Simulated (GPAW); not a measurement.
# Near-edge structure at the Se K edge of TaSe2 (R-3m), part 3 of 3

What does one-electron theory with a core hole give for the Se K edge of TaSe2 (R-3m)?

GPAW 26.7.0; X-ray absorption from dipole matrix elements to empty bands, plane-wave PAW LDA.

So far. Step 3 (Spectrum without a core hole, Se atom 2): Main maxima below 30 eV (height): 1.4 eV (0.97), 4.4 eV (1.11), 11.2 eV (1.39), 16.0 eV (0.88), 21.6 eV (0.86) and 27.6 eV (0.87). A K edge sees empty p states; the first features are Se p mixed into the empty d states of the Ta neighbours, and the broad ones above probably into the cations' higher empty bands. Step 5 (Spectrum with XCH, Se atom 2): Main maxima below 30 eV (height): 3.8 eV (1.17), 10.2 eV (1.42) and 21.8 eV (0.89). 

The database entry behind the starting cell has ideal inner coordinates that were not refined, so it need not match the best structure at ambient conditions.

## 8. Spectrum with XCH, Se atom 2

A test of how far the result depends on this setting.

Changed against the first core-hole run: broadening from Gaussian full width 2.33 eV up to 4 eV, rising linearly to 3.5 eV at 25 eV to Gaussian full width 0.5 eV up to 4 eV, rising linearly to 1.5 eV at 25 eV.

xas.py reads:

```python
import numpy as np
from ase import Atoms
from ase.parallel import parprint, paropen
from gpaw import GPAW, PW, FermiDirac, Mixer, MixerDif, setup_paths
from gpaw.test import gen
setup_paths.insert(0, '.')
gen('Se', name='fch1s', xcname='LDA', corehole=(1, 0, 1), write_xml=True)
from gpaw.mpi import world
world.barrier()

atoms = Atoms('Ta3Se6',
    cell=[[0, 5.95305863, 0],
     [5.1555, 2.97652931, 0],
     [-1.7185, -0.99217644, -6.40333333]],
    scaled_positions=[[0, 0, 0],
     [0.33333333, 0.33333333, 0],
     [0.66666667, 0.66666667, 0],
     [0, 0.25, 0.75],
     [0.33333333, 0.58333333, 0.75],
     [0.66666667, 0.91666667, 0.75],
     [0, 0.75, 0.25],
     [0.33333333, 0.08333333, 0.25],
     [0.66666667, 0.41666667, 0.25]],
    pbc=True)
atoms.calc = calc = GPAW(legacy_gpaw=True, mode=PW(430, force_complex_dtype=True), xc='LDA', setups={3: 'fch1s'},
    kpts={'size': (4, 4, 3), 'gamma': True}, occupations=FermiDirac(0.1),
    charge=-1, mixer=Mixer(0.1, 5, 50), maxiter=150,
    convergence={'density': 0.0001, 'eigenstates': 1e-6}, txt='scf.txt')
energy = atoms.get_potential_energy() + calc.get_reference_energy()
ef = calc.get_fermi_level()
out = dict(energy=energy, fermi=ef, forces=atoms.get_forces().tolist())
parprint(f'all-electron energy {energy:.4f} eV, Fermi level {ef:.4f} eV')
ev = np.array([[calc.get_eigenvalues(k, s) for k in range(len(calc.get_ibz_k_points()))] for s in range(calc.get_number_of_spins())])
out['homo'], out['lumo'], out['counts'] = ev[ev < ef].max(), ev[ev > ef].min(), sorted(set((ev < ef).sum((0, 2)).tolist()))
out['filled'] = (ev[:, 0] < ef).sum(1).tolist()

from ase.units import Ha
from gpaw.xas import dipole_matrix_elements
nb = int(calc.get_number_of_electrons() / 2) + 135
top, nb = nb, nb + 8 + nb // 12
nscf = calc.fixed_density(kpts={'size': (4, 4, 4), 'gamma': True}, nbands=nb,
    convergence={'bands': top, 'eigenstates': 5e-3}, maxiter=60, txt='nscf.txt')
cell = atoms.cell.array
ops = [cell.T @ U.T @ np.linalg.inv(cell.T) for U in nscf.wfs.kd.symmetry.op_scc]
E = np.arange(-6, 34, 0.1)
fwhm = np.interp(E, [4, 25], [0.5, 1.5])
Y, X, zero, highest = 0, 0, 1e9, 1e9
for spin in range(nscf.get_number_of_spins()):
    wfs = nscf.wfs
    mine = wfs.bd.get_slice()  # this rank's bands
    A = dipole_matrix_elements(wfs.setups[3])
    eps = np.zeros((wfs.kd.nibzkpts, nb))
    d = np.zeros((3, A.shape[1], wfs.kd.nibzkpts, nb), complex)
    for kpt in wfs.kpt_u:
        if kpt.s == spin and 3 in kpt.P_ani:
            eps[kpt.k, mine] = kpt.eps_n * Ha
            d[:, :, kpt.k, mine] = (kpt.weight * wfs.nspins / 2) ** 0.5 * np.inner(A, kpt.P_ani[3])
    world.sum(eps)
    world.sum(d)
    T = np.einsum('amkn,bmkn->abkn', d, d.conj()).real
    T = sum(np.einsum('ai,ijkn,bj->abkn', R, T, R) for R in ops) / len(ops)
    empty = eps > ef
    zero, highest = min(zero, eps[empty].min()), min(highest, eps[:, top - 1].min())
    lines = [(eps, T, empty)] if spin == 0 else lines + [(eps, T, empty)]
for eps, T, empty in lines:
    f = np.einsum('aakn->akn', T).reshape(3, -1)
    x = eps.ravel() - zero
    w = np.interp(x, E, fwhm) / 2.35482
    g = np.exp(-0.5 * ((E[:, None] - x) / w) ** 2) / (w * (2 * np.pi) ** 0.5)
    Y = Y + (f * empty.ravel()) @ g.T
    X = X + (f * ~empty.ravel()) @ g.T
out.update(E=E.round(2).tolist(), xas=Y.tolist(), xes=X.tolist(), zero=zero, valid=highest - zero, nk=len(eps), nb=nb)
for i in range(0, len(E), 10):
    parprint(f'{E[i]:7.2f}', *(f'{v:10.3e}' for v in Y[:, i]))
import json
with paropen('out.json', 'w') as f:
    json.dump(out, f)
```

The run is started by

```console
OMP_NUM_THREADS=1 mpirun -n 4 gpaw python xas.py
```

Numbers of over 12 decimals in the logs are rounded to 6 here.

The log of the run:

```text
Input parameters:
  charge: -1
  convergence: {density: 0.0001,
                eigenstates: 1e-06}
  kpts: {gamma: True,
         size: (4, 4, 3)}
  maxiter: 150
  mixer: {backend: pulay,
          beta: 0.1,
          method: separate,
          nmaxold: 5,
          weight: 50}
  mode: {ecut: 430.0,
         force_complex_dtype: True,
         name: pw}
  occupations: {fixmagmom: False,
[...]
*p    :     0.350513
*d    :     0.000000
--------------------------------

Diagonalizing with gridspacing h=0.050

state   all-electron     PAW
-------------------------------
4s:      -1.105925    -1.106630
4p:      -0.649487    -0.650084
*d:                   -0.134651
*f:                   -0.017877
-------------------------------
all-electron energy -1655264.0660 eV, Fermi level 7.8694 eV
[...]
32.00  8.632e-08  8.613e-08  1.170e-07
  33.00  9.902e-08  1.016e-07  9.900e-08
[key lines of the parts left out:]
Converged after 16 iterations.
Dipole moment: (-0.220628, -0.127379, -0.259650) |e|*Ang
Free energy:    -75.321992
Fermi level: 7.86936
```

Run time: 79 s. Hardware: 4 MPI ranks of AMD EPYC 9R14 (Zen 4), shared host; peak memory 0.47 GiB.

```csv
E (eV),first run,this run
-2.0,0.02,0.00
-1.0,0.14,0.00
0.0,0.49,0.28
1.0,0.82,0.99
2.0,0.92,0.60
3.0,1.08,1.00
4.0,1.17,1.50
5.0,1.04,0.59
6.0,0.98,1.30
7.0,1.00,0.66
8.0,1.15,1.34
9.0,1.33,1.41
10.0,1.41,1.35
11.0,1.37,1.69
12.0,1.16,1.08
13.0,0.92,0.70
14.0,0.82,0.86
15.0,0.82,0.67
16.0,0.83,1.06
17.0,0.81,0.65
18.0,0.79,0.80
19.0,0.81,0.75
20.0,0.85,0.86
21.0,0.88,0.90
22.0,0.89,0.88
23.0,0.87,0.93
24.0,0.85,0.77
25.0,0.85,0.78
26.0,0.90,0.90
27.0,0.94,1.02
28.0,0.96,0.92
29.0,0.97,0.93
30.0,1.00,0.98
31.0,1.04,1.04
32.0,1.07,1.08
```

Against the first run the r.m.s. difference is 21 %. Another feature, at 3.7 eV (1.96), becomes the highest below 24 eV; the one at 10.2 eV (1.42) is now at 11.2 eV (1.74).

The photon energy of the zero moves by +0.00 eV.

## 9. What the core hole does

Both curves are counted from their own zero, so only the shift of weight within the empty states shows.

```csv
E (eV),no hole,XCH
-2.0,0.03,0.02
-1.0,0.21,0.14
0.0,0.59,0.49
1.0,0.93,0.82
2.0,0.94,0.92
3.0,0.92,1.08
4.0,1.09,1.17
5.0,1.06,1.04
6.0,0.97,0.98
7.0,0.99,1.00
8.0,1.04,1.15
9.0,1.15,1.33
10.0,1.29,1.41
11.0,1.39,1.37
12.0,1.34,1.16
13.0,1.12,0.92
14.0,0.91,0.82
15.0,0.85,0.82
16.0,0.88,0.83
17.0,0.84,0.81
18.0,0.77,0.79
19.0,0.75,0.81
20.0,0.79,0.85
21.0,0.85,0.88
22.0,0.86,0.89
23.0,0.81,0.87
24.0,0.76,0.85
25.0,0.76,0.85
26.0,0.81,0.90
27.0,0.86,0.94
28.0,0.87,0.96
29.0,0.84,0.97
30.0,0.84,1.00
31.0,0.90,1.04
32.0,0.98,1.07
```

With each curve scaled to its own mean, the area from −2 to 6 eV with the hole is 6.2 against 6.2, and the centre of weight from −1 to 20 eV moves by -0.0 eV (first and strongest maxima below 20 eV: 1.4 eV (0.97), 4.4 eV (1.11) and 11.2 eV (1.39) without the hole, 3.8 eV (1.17) and 10.2 eV (1.42) with it), a small effect on these measures.

## 10. Results

| Item | Value |
| --- | --- |
| absorber and edge | Se K, atom 2 of the ground-state input (counted from 1) |
| surroundings | 3 Ta at 2.55 Å (pyramidal, site symmetry 3m) |
| highest intensity below 24 eV | 10.2 eV above the zero, height 1.42 |

**Reading.** The Se K edge of atom 2, with 3 Ta at 2.55 Å (pyramidal, site symmetry 3m), has its highest intensity of the first 24 eV at 10.2 eV above the zero, 1.4 times the mean level of the first 20 eV (Gaussian full width 2.33 eV up to 4 eV, rising linearly to 3.5 eV at 25 eV). With each curve scaled to its own mean, the area from −2 to 6 eV with the hole is 6.2 against 6.2, and the centre of weight from −1 to 20 eV moves by -0.0 eV (first and strongest maxima below 20 eV: 1.4 eV (0.97), 4.4 eV (1.11) and 11.2 eV (1.39) without the hole, 3.8 eV (1.17) and 10.2 eV (1.42) with it), a small effect on these measures. A cell with holes 3.4 Å apart changes the curve by 10 % r.m.s. (9 % after the best shift). Changing the broadening from Gaussian full width 2.33 eV up to 4 eV, rising linearly to 3.5 eV at 25 eV to Gaussian full width 0.5 eV up to 4 eV, rising linearly to 1.5 eV at 25 eV alters the shape by 21 % r.m.s., a modest effect on the whole, though the highest intensity moves to 3.7 eV. At the Se K edge of atom 2 polarisation matters most near 5.8 eV, where the curves differ by 0.7 on this scale. The script folds with a Gaussian, whereas the core hole's own line is a Lorentzian, so the onset is too steep and the first peak too high. The primitive cell holds an odd number of electrons, so a spin-paired run has to come out metallic; that is right for a metal, but some such compounds are magnetic or distorted insulators. The holes are only 6.0 Å apart, so the shape is probably not converged with cell size; no larger cell was run here. The structure is a published determination, not relaxed.

[Banner, clock and machine lines of the logs are left out without a mark of their own.]

[Logs are printed without paths, hosts, clocks, repeated set-up lines and the standing remarks that a program may print on its own settings, such as how far it seeks lower states.]

[Hosts, paths, dates, database ids (printed as entryN), source tags and the programs' standing remarks are cut or masked in the printed files.]

[Lists of maxima count a maximum above −3 eV only where it reaches 4 % of the highest in the window and stands out from its surroundings by 2 % of it (1.5 % where it reaches 55 %); shoulders and weaker maxima are passed over, and of the rest the first, up to two pre-edge ones and the few strongest are named.]
